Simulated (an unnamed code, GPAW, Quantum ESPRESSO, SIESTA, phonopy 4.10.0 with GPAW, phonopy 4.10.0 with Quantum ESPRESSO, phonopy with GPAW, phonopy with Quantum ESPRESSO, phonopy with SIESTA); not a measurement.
**Sn (Fd-3m): bases and programs for finite displacements**

Aim: the phonons of Sn (Fd-3m) from the forces of several programs and bases.

Method: DFT PBE, plane waves, GBRV ultrasoft pseudopotentials (first level), in Quantum ESPRESSO 7.5.

Most raw output is cut from this account.

The database entry behind the starting cell differs from later determinations by our own check (about 0.3 % short, nanocrystals), so it need not match the best structure at ambient conditions.

## (1) Set-up

It takes space group Fd-3m (No. 227, cubic). Conventional cell: a = 6.467 Å, b = 6.467 Å, c = 6.467 Å, α = 90.00°, β = 90.00°, γ = 90.00°. Nearest to Sn lie 4 Sn at 2.80 Å.

## (2) A probe with smearing

A cheap run with smearing and empty bands tells whether the crystal has a gap, which sets the smearing width and the k meshes later on.

This step: DFT PBE, scalar-relativistic, plane waves, PAW; PAW set soft_1 (unnamed code).

The input, input.yaml:

```yaml
crystal:
  lattice:
    - [-3.2333428, 0.0, 3.2333428]
    - [0.0, 3.2333428, 3.2333428]
    - [-3.2333428, 3.2333428, 0.0]
  atoms:
    - { symbol: Sn, position: [0.5, 0.5, 0.5] }
    - { symbol: Sn, position: [0.25, 0.25, 0.25] }
kpoints:
  mp_grid: { grid: [6, 6, 6] }
hamiltonian:
  xc: pbe
  pseudopotentials: { kind: paw, paw: { folder: soft_1 } }
scf:
  occupations: { method: gaussian, width: 0.1 }
output:
  forces: true
  stress: true
  eigenvalues: true
```

On the command line:

```console
$ dft run input.yaml --threads 8 --pin off --max-ram 17408MiB --backend cpu --events-out ev --progress --plain --runs-dir out
```

Elapsed: 1.8 s, on 8 threads of Arm Neoverse V1, shared host; peak memory 0.35 GiB.

Numbers from this step:

```
pressure          : 3.890 GPa
volume per atom   : 33.80 Å³
gap on the k-mesh : 0 eV
```

No gap opens on this mesh, so smearing is kept; the start stands at 3.9 GPa.

## (3) The level's own cell, Quantum ESPRESSO PBE

A level has its own equilibrium cell, which is sought here; levels that aren't relaxed below take the first one's cell. Plane waves with GBRV ultrasoft potentials: the basis doesn't move with the atoms and converges with the cutoff.

This step: DFT PBE, plane waves, GBRV ultrasoft pseudopotentials (Quantum ESPRESSO 7.5).

The input, relax.py:

```python
import os
import numpy as np
from ase.io import read, write
from ase.calculators.espresso import Espresso, EspressoProfile
from ase.constraints import FixSymmetry
from ase.optimize import BFGS
from ase.filters import FrechetCellFilter

def calculator(label):
    return Espresso(profile=EspressoProfile(command='mpirun -n 8 pw.x -nk 8', pseudo_dir=os.path.abspath('pseudo')), directory=label,
                    pseudopotentials={'Sn': 'Sn.upf'}, kpts=(12, 12, 12),
                    input_data=dict(ecutwfc=54.0, ecutrho=324.0, occupations='smearing', smearing='fd', degauss=0.00735, conv_thr=1e-10,
                                    mixing_beta=0.7, electron_maxstep=200, tprnfor=True, tstress=True))

atoms = read('POSCAR')
atoms.set_constraint(FixSymmetry(atoms, symprec=1e-3))
atoms.calc = calculator('relax')
opt = BFGS(FrechetCellFilter(atoms), trajectory='relax.traj')
if not opt.run(fmax=0.002, steps=80):
    raise RuntimeError('relaxation not converged')
print('cell', atoms.cell.cellpar().round(4), 'volume per atom', round(atoms.get_volume() / len(atoms), 4))
```

The input, POSCAR:

```
Sn
 1.0000000000000000
    -3.2333428000000000    0.0000000000000000    3.2333428000000000
     0.0000000000000000    3.2333428000000000    3.2333428000000000
    -3.2333428000000000    3.2333428000000000    0.0000000000000000
 Sn 
   2
Direct
  0.5000000000000000  0.5000000000000000  0.5000000000000000
  0.2500000000000000  0.2500000000000000  0.2500000000000000
```

On the command line:

```console
$ python relax.py
```

Relaxation path:

```csv
step,energy less that of the first step (eV),volume (Å³)
1,0.0000,67.61
2,-0.0169,68.40
3,-0.0560,71.32
4,-0.0575,71.51
5,-0.0576,71.54
```

```csv
"conventional cell, symmetrised",before,after,change
a (Å),6.467,6.590,+1.9 %
b (Å),6.467,6.590,+1.9 %
c (Å),6.467,6.590,+1.9 %
volume (Å³/atom),33.80,35.77,+5.8 %
```

Final coordinates:

```xyz
2
Lattice="-3.2948 0.0000 3.2948 0.0000 3.2948 3.2948 -3.2948 3.2948 0.0000" Properties=species:S:1:pos:R:3 pbc="T T T"
Sn   -3.2948    3.2948    3.2948
Sn   -1.6474    1.6474    1.6474
```

Worked out from the results:

```
volume per atom : 35.77 Å³
```

The cutoff is raised for this step, since the stress converges more slowly than the forces and a low one would shrink the cell.

## (4) Forces on displaced supercells, Quantum ESPRESSO PBE (own cell)

Moving one atom of a 2×2×2 supercell by 0.02 Å and reading all forces gives a row of force constants; symmetry keeps the number of cells small.

The input, forces.py:

```python
import os
import numpy as np
from ase.io import read, write
from ase.calculators.espresso import Espresso, EspressoProfile
from glob import glob

def calculator(label):
    return Espresso(profile=EspressoProfile(command='mpirun -n 8 pw.x -nk 8', pseudo_dir=os.path.abspath('pseudo')), directory=label,
                    pseudopotentials={'Sn': 'Sn.upf'}, kpts=(5, 5, 5),
                    input_data=dict(ecutwfc=40.0, ecutrho=240.0, occupations='smearing', smearing='fd', degauss=0.00735, conv_thr=1e-10,
                                    mixing_beta=0.7, electron_maxstep=200, tprnfor=True, tstress=False))

forces = []
for name in sorted(glob('POSCAR-*')):
    atoms = read(name, format='vasp')
    atoms.calc = calculator(name.replace('POSCAR', 'disp'))
    forces.append(atoms.get_forces())
    print(name, 'energy', round(atoms.get_potential_energy(), 6), 'eV  largest force', round(float(abs(forces[-1]).max()), 5), 'eV/A', flush=True)
np.save('forces.npy', np.array(forces))
```

The input, POSCAR:

```
Sn
 1.0000000000000000
    -3.2948288999999993    0.0000000000000000    3.2948288999999997
     0.0000000000000000    3.2948289000000006    3.2948289000000002
    -3.2948288999999993    3.2948288999999997    0.0000000000000000
 Sn 
   2
Direct
  0.5000000000000001  0.4999999999999998  0.5000000000000001
  0.2500000000000001  0.2499999999999999  0.2500000000000001
```

The input, displace.py:

```python
import phonopy
from phonopy.interface.calculator import read_crystal_structure, write_supercells_with_displacements

cell, info = read_crystal_structure('POSCAR', interface_mode='vasp')
ph = phonopy.Phonopy(cell, supercell_matrix=[2, 2, 2], primitive_matrix='P')
ph.generate_displacements(distance=0.02)
write_supercells_with_displacements('vasp', ph.supercell, ph.supercells_with_displacements)
ph.save('phonopy_disp.yaml')
print(len(ph.supercells_with_displacements), 'displaced supercells of', len(ph.supercell), 'atoms')
```

On the command line:

```console
$ python displace.py
$ python forces.py
```

The largest force component is 0.11 eV/Å. The forces are taken at 40 Ry, well under the cutoff of the relaxation, so they carry a larger basis error.

## (5) Force constants by phonopy, Quantum ESPRESSO PBE (own cell)

Forces over shifts give the constants, symmetry fills in the rest, and the drift of the forces is removed so that the acoustic modes vanish at Γ. Only wavevectors that fit the supercell are exact.

The input, phonons.py:

```python
import numpy as np
import phonopy

ph = phonopy.load('phonopy_disp.yaml', produce_fc=False, is_nac=False)
f = np.load('forces.npy')
ph.forces = f - f.mean(axis=1, keepdims=True)
ph.produce_force_constants()
ph.symmetrize_force_constants()
ph.run_mesh([2, 2, 2], is_gamma_center=True)
for q, w, x in zip(ph.mesh.qpoints, ph.mesh.weights, ph.mesh.frequencies):
    print('q', np.round(q, 4), 'weight', w, 'THz', np.round(x, 3))
ph.run_mesh([15, 15, 15], is_gamma_center=True)
ph.run_thermal_properties(temperatures=[100, 300], cutoff_frequency=0.05)
for t, F, S, C in zip(*ph.thermal_properties.thermal_properties):
    print(f'T {t:.0f} K  F {F:.3f} kJ/mol  S {S:.3f} J/K/mol  Cv {C:.3f} J/K/mol')
```

On the command line:

```console
$ python phonons.py
```

Worked out from the results:

```
share of modes beyond 3i cm⁻¹ on the dense interpolated mesh       : 0
mean frequency                                                     : 116.7 cm⁻¹
Debye temperature (second moment)                                  : 245 K
logarithmic mean frequency                                         : 94.2 cm⁻¹
lowest frequency on the path                                       : 0 cm⁻¹
highest optical zone-centre mode (no LO-TO term)                   : 178.6 cm⁻¹
lowest optical zone-centre mode                                    : 178.6 cm⁻¹
lowest mode on the q mesh (acoustic ones at the zone centre apart) : 30.61 cm⁻¹
zero-point energy per atom                                         : 21.7 meV
heat capacity at 300 K                                             : 24.14 J/(mol atoms K)
vibrational entropy at 300 K                                       : 45.17 J/(mol atoms K)
```

No LO-TO term; unit eigenvectors of the mass-weighted matrix. Modes at Γ:

```csv
mode,frequency (cm⁻¹),symmetry
1,0.0,T1u
2,0.0,T1u
3,0.0,T1u
4,178.6,T2g
5,178.6,T2g
6,178.6,T2g
```

Displacements in mode 5 (178.6 cm⁻¹), the largest set to 1:
```
Sn1  0.00 -0.01  1.00
Sn2  0.00  0.01 -1.00
```

Frequencies (cm⁻¹) at each irreducible wavevector; negative means imaginary. Frequencies by wavevector:

```csv
q (fractions),star,mode 1,mode 2,mode 3,mode 4,mode 5,mode 6
0 0 0,1,0,0,0,178.6,178.6,178.6
-0.5 0 0,4,30.61,30.61,125.9,152.3,179.4,179.4
-0.5 -0.5 0,3,34.15,34.15,145.4,145.4,174.1,174.1
```

Phonopy, no LO-TO term. Phonon branches along the path, in cm⁻¹:

```csv
point,branch 1,branch 2,branch 3,branch 4,branch 5,branch 6
Γ,0,0,0,179,179,179
halfway,23,23,83,175,177,177
X,34,34,145,145,174,174
halfway,34,47,142,144,175,175
U,34,64,132,143,176,178
jump to K,34,64,132,143,176,178
halfway,26,41,82,170,179,179
Γ,0,0,0,179,179,179
halfway,21,21,74,173,179,179
L,31,31,126,152,179,179
halfway,35,58,123,149,178,179
W,56,56,136,136,177,177
halfway,46,46,141,141,176,176
X,34,34,145,145,174,174
```

Harmonic thermodynamic functions per atom, summed by phonopy over a mesh off the zone centre; melting is ignored. Thermodynamic functions:

```csv
T (K),F_vib (meV/atom),S (J/mol-atom/K),C_V (J/mol-atom/K)
0,21.7,0,0
50,19.56,9.868,11.68
100,11.56,20.64,19.16
200,-18.21,35.55,23.2
300,-60.35,45.17,24.14
400,-111,52.17,24.48
500,-168,57.66,24.65
600,-230.1,62.16,24.74
700,-296.6,65.98,24.79
800,-366.7,69.29,24.83
900,-440.1,72.22,24.85
1000,-516.3,74.83,24.87
```

The lowest mode on the 2×2×2 mesh, acoustic ones at Γ apart, lies at 31 cm⁻¹.

## (6) Relaxing the cell, GPAW PBE

A level has its own equilibrium cell, which is sought here; levels that aren't relaxed below take the first one's cell. Plane waves don't move with the atoms and converge with the cutoff; the PAW setups add fixed atomic parts.

This step: DFT PBE, scalar-relativistic, plane waves, GPAW PAW setups (GPAW 26.7.0).

The input, relax.py:

```python
import os
import numpy as np
from ase.io import read, write
from gpaw import GPAW, PW, FermiDirac
from ase.constraints import FixSymmetry
from ase.optimize import BFGS
from ase.filters import FrechetCellFilter

def calculator(label):
    return GPAW(mode=PW(650), xc='PBE', kpts={'size': (12, 12, 12), 'gamma': True}, occupations=FermiDirac(0.1),
                convergence={'forces': 1e-4, 'density': 1e-7}, maxiter=200, txt=label + '.txt')

atoms = read('POSCAR')
atoms.set_constraint(FixSymmetry(atoms, symprec=1e-3))
atoms.calc = calculator('relax')
opt = BFGS(FrechetCellFilter(atoms), trajectory='relax.traj')
if not opt.run(fmax=0.002, steps=80):
    raise RuntimeError('relaxation not converged')
print('cell', atoms.cell.cellpar().round(4), 'volume per atom', round(atoms.get_volume() / len(atoms), 4))
```

POSCAR is that of step 4.

On the command line:

```console
$ mpirun -n 8 gpaw python relax.py
```

The steps of the relaxation:

```csv
step,energy less that of the first step (eV),volume (Å³)
1,0.0000,71.54
2,-0.0017,71.85
3,-0.0049,73.24
4,-0.0049,73.29
```

```csv
"conventional cell, symmetrised",before,after,change
a (Å),6.590,6.643,+0.8 %
b (Å),6.590,6.643,+0.8 %
c (Å),6.590,6.643,+0.8 %
volume (Å³/atom),35.77,36.64,+2.4 %
```

The relaxed structure:

```
Sn
1.0
    -3.32149    0.00000    3.32149
     0.00000    3.32149    3.32149
    -3.32149    3.32149    0.00000
Sn
2
Direct
  0.50000 0.50000 0.50000
  0.25000 0.25000 0.25000
```

Worked out from the results:

```yaml
volume_per_atom: 36.64 Å³
```

Its volume is 2.4 % above that of the first level. The cutoff is raised for this step, since the stress converges more slowly than the forces and a low one would shrink the cell.

## (7) Displaced cells, GPAW PBE (own cell)

The input, forces.py:

```python
import os
import numpy as np
from ase.io import read, write
from gpaw import GPAW, PW, FermiDirac
from glob import glob
from ase.parallel import parprint, world

def calculator(label):
    return GPAW(mode=PW(600), xc='PBE', kpts={'size': (5, 5, 5), 'gamma': True}, occupations=FermiDirac(0.1),
                convergence={'forces': 1e-4, 'density': 1e-7}, maxiter=200, txt=label + '.txt')

forces = []
for name in sorted(glob('POSCAR-*')):
    atoms = read(name, format='vasp')
    atoms.calc = calculator(name.replace('POSCAR', 'disp'))
    forces.append(atoms.get_forces())
    parprint(name, 'energy', round(atoms.get_potential_energy(), 6), 'eV  largest force', round(float(abs(forces[-1]).max()), 5), 'eV/A', flush=True)
if world.rank == 0:
    np.save('forces.npy', np.array(forces))
```

The input, POSCAR:

```
Sn
 1.0000000000000000
    -3.3214946000000007    0.0000000000000000    3.3214946000000007
     0.0000000000000000    3.3214945999999999    3.3214946000000007
    -3.3214946000000007    3.3214946000000003    0.0000000000000000
 Sn 
   2
Direct
  0.5000000000000000  0.5000000000000000  0.5000000000000000
  0.2500000000000000  0.2500000000000000  0.2500000000000000
```

displace.py is that of step 4.

On the command line:

```console
$ python displace.py
$ mpirun -n 8 gpaw python forces.py
```

Numbers from this step:

```
net force left over, by displaced cell : 2.00e-5 eV/Å
```

The largest force component is 0.100 eV/Å.

## (8) From forces to phonons, GPAW PBE (own cell)

phonons.py is that of step 5.

On the command line:

```console
$ python phonons.py
```

Worked out from the results:

```
mean frequency                                                     : 113.5 cm⁻¹
Debye temperature (second moment)                                  : 236 K
logarithmic mean frequency                                         : 93.6 cm⁻¹
highest optical zone-centre mode (no LO-TO term)                   : 172.4 cm⁻¹
lowest optical zone-centre mode                                    : 172.4 cm⁻¹
lowest mode on the q mesh (acoustic ones at the zone centre apart) : 32.8 cm⁻¹
zero-point energy per atom                                         : 21.11 meV
heat capacity at 300 K                                             : 24.19 J/(mol atoms K)
vibrational entropy at 300 K                                       : 45.31 J/(mol atoms K)
```

No LO-TO term; unit eigenvectors of the mass-weighted matrix. Modes at Γ:

```csv
mode,frequency (cm⁻¹),symmetry
1,0.0,T1u
2,0.0,T1u
3,0.0,T1u
4,172.4,T2g
5,172.4,T2g
6,172.4,T2g
```

Frequencies (cm⁻¹) at each irreducible wavevector; negative means imaginary. Frequencies by wavevector:

```csv
q (fractions),star,mode 1,mode 2,mode 3,mode 4,mode 5,mode 6
0 0 0,1,0,0,0,172.4,172.4,172.4
-0.5 0 0,4,32.8,32.8,123.7,145.2,172.8,172.8
-0.5 -0.5 0,3,37.92,37.92,140.8,140.8,166.8,166.8
```

Phonopy, no LO-TO term. The phonon branches at the labelled points (cm⁻¹):

```csv
point,branch 1,branch 2,branch 3,branch 4,branch 5,branch 6
Γ,0,0,0,172,172,172
halfway,25,25,80,169,171,171
X,38,38,141,141,167,167
halfway,38,49,137,139,167,168
U,37,66,128,138,169,170
jump to K,37,66,128,138,169,170
halfway,27,42,80,164,172,173
Γ,0,0,0,172,172,172
halfway,23,23,71,167,173,173
L,33,33,124,145,173,173
halfway,38,59,120,143,171,172
W,58,58,132,132,170,170
halfway,48,48,136,136,168,168
X,38,38,141,141,167,167
```

Harmonic thermodynamic functions per atom, summed by phonopy over a mesh off the zone centre; melting is ignored. Thermodynamic functions:

```csv
T (K),F_vib (meV/atom),S (J/mol-atom/K),C_V (J/mol-atom/K)
0,21.11,0,0
50,19.08,9.621,11.94
100,11.15,20.62,19.45
200,-18.69,35.66,23.31
300,-60.96,45.31,24.19
400,-111.7,52.33,24.52
500,-168.9,57.81,24.67
600,-231.2,62.32,24.75
700,-297.8,66.14,24.8
800,-368.1,69.45,24.84
900,-441.7,72.38,24.86
1000,-518.1,75,24.87
```

The highest mode goes from 179 cm⁻¹ in the first level to 173 cm⁻¹, in a cell 2.4 % larger, which alone would push it that way.

## (9) The two compared: Quantum ESPRESSO PBE GBRV ultrasoft 40 (own cell) and GPAW PBE 600 (own cell)

Modes are matched by rank at each shared wavevector, so modes of unlike symmetry can be paired where their order differs.

Numbers from this step:

```yaml
root_mean_square_difference: 5.46 cm⁻¹
largest_difference: 7.32 cm⁻¹
root_mean_square_difference_on_the_path: 5 cm⁻¹
largest_difference_on_the_path: 7.4 cm⁻¹
```

The 12 of 15 modes that differ most. Frequencies side by side:

```csv
q (reciprocal lattice),mode,Quantum ESPRESSO PBE GBRV ultrasoft 40 (own cell) (cm⁻¹),GPAW PBE 600 (own cell) (cm⁻¹)
0 0 0,4,178.6,172.4
0 0 0,5,178.6,172.4
0 0 0,6,178.6,172.4
-0.5 0 0,4,152.3,145.2
-0.5 0 0,5,179.4,172.8
-0.5 0 0,6,179.4,172.8
-0.5 -0.5 0,1,34.15,37.92
-0.5 -0.5 0,2,34.15,37.92
-0.5 -0.5 0,3,145.4,140.8
-0.5 -0.5 0,4,145.4,140.8
-0.5 -0.5 0,5,174.1,166.8
-0.5 -0.5 0,6,174.1,166.8
```

Lines: Quantum ESPRESSO PBE GBRV ultrasoft 40 (own cell). The phonon branches at the labelled points (cm⁻¹):

(Unchanged from step 5.)

The same for GPAW PBE 600 (own cell):

```csv
point,branch 1,branch 2,branch 3,branch 4,branch 5,branch 6
Γ,0,0,0,172,172,172
X,38,38,141,141,167,167
U,37,66,128,138,169,170
K,37,66,128,138,169,170
Γ,0,0,0,172,172,172
L,33,33,124,145,173,173
W,58,58,132,132,170,170
X,38,38,141,141,167,167
```

Differences on the mesh leave out the acoustic modes at Γ and count each listed wavevector once.

The largest difference on the solved modes is 7.3 cm⁻¹, 4.1 % of the first level's highest frequency, between 174 and 167 cm⁻¹ as paired by rank.

## (10) Relaxing the cell, SIESTA PBE SZ

A level has its own equilibrium cell, which is sought here; levels that aren't relaxed below take the first one's cell. Strictly confined atomic orbitals (SZ) keep the basis small; forces then carry an error of the basis and a ripple from the real-space grid.

This step: DFT PBE, numerical atomic orbitals (SZ), PseudoDojo norm-conserving pseudopotentials converted to PSML (SIESTA 5.4.2).

The input, relax.py:

```python
import os
import numpy as np
from ase.io import read, write
from ase.units import Rydberg
from ase.calculators.siesta import Siesta
from ase.calculators.siesta.parameters import Species
from ase.constraints import FixSymmetry
from ase.optimize import BFGS
from ase.filters import FrechetCellFilter

def calculator(label):
    return Siesta(label='siesta', directory=label, command='mpirun -n 8 siesta < PREFIX.fdf > PREFIX.out', xc='PBE', basis_set='SZ',
                  energy_shift=0.005 * Rydberg, mesh_cutoff=800 * Rydberg, spin='non-polarized', pseudo_path=os.path.abspath('pseudo'), symlink_pseudos=True,
                  species=[Species(symbol=e, basis_set='SZ', pseudopotential=e + '.psml') for e in ['Sn']],
                  fdf_arguments={'kgrid.MonkhorstPack': ['12 0 0 0.0', '0 12 0 0.0', '0 0 12 0.0'], 'SCF.DM.Tolerance': 1e-6, 'MaxSCFIterations': 200, 'SCF.MustConverge': True,
                                 'ElectronicTemperature': '0.1 eV', 'SCF.Mixer.Weight': 0.2, 'SCF.Mixer.History': 8, 'Diag.ParallelOverK': True,
                                 'Grid.CellSampling': ['0.5 0.5 0.0', '0.5 0.0 0.5', '0.0 0.5 0.5']})

atoms = read('POSCAR')
atoms.set_constraint(FixSymmetry(atoms, symprec=1e-3))
atoms.calc = calculator('relax')
opt = BFGS(FrechetCellFilter(atoms), trajectory='relax.traj')
if not opt.run(fmax=0.002, steps=80):
    raise RuntimeError('relaxation not converged')
print('cell', atoms.cell.cellpar().round(4), 'volume per atom', round(atoms.get_volume() / len(atoms), 4))
```

The input, POSCAR:

```
Sn
 1.0000000000000000
    -3.2948288999999993    0.0000000000000000    3.2948288999999997
     0.0000000000000000    3.2948289000000006    3.2948289000000002
    -3.2948288999999993    3.2948288999999997    0.0000000000000000
 Sn 
   2
Direct
  0.5000000000000001  0.4999999999999998  0.5000000000000001
  0.2500000000000001  0.2499999999999999  0.2500000000000001
```

On the command line:

```console
$ python relax.py
```

Step by step:

```csv
step,energy less that of the first step (eV),largest force (eV/Å),volume (Å³)
1,0.0000,0.0000,71.54
2,-0.0173,0.0001,72.57
3,-0.0521,0.0002,77.51
4,-0.0522,0.0001,77.38
```

```csv
"conventional cell, symmetrised",before,after,change
a (Å),6.590,6.764,+2.7 %
b (Å),6.590,6.764,+2.7 %
c (Å),6.590,6.764,+2.7 %
volume (Å³/atom),35.77,38.69,+8.2 %
```

Final coordinates:

```
Sn
1.0
    -3.38215    0.00000    3.38215
     0.00000    3.38215    3.38215
    -3.38215    3.38215    0.00000
Sn
2
Direct
  0.50000 0.50000 0.50000
  0.25000 0.25000 0.25000
```

Numbers from this step:

| Property | Result |
| --- | --- |
| volume per atom | 38.69 Å³ |

Its volume is 8.2 % above that of the first level, more than one functional should allow: the basis or the potentials of one of the two are at fault.

(Continued in part 2 of 2.)

[Host names and launcher messages were left out of these logs when they were recorded.]

[Logs are printed without paths, hosts, clocks, repeated set-up lines and the standing remarks that a program may print on its own settings, such as how far it seeks lower states.]

[Hosts, paths, dates, database ids (printed as entryN), source tags and the programs' standing remarks are cut or masked in the printed files.]
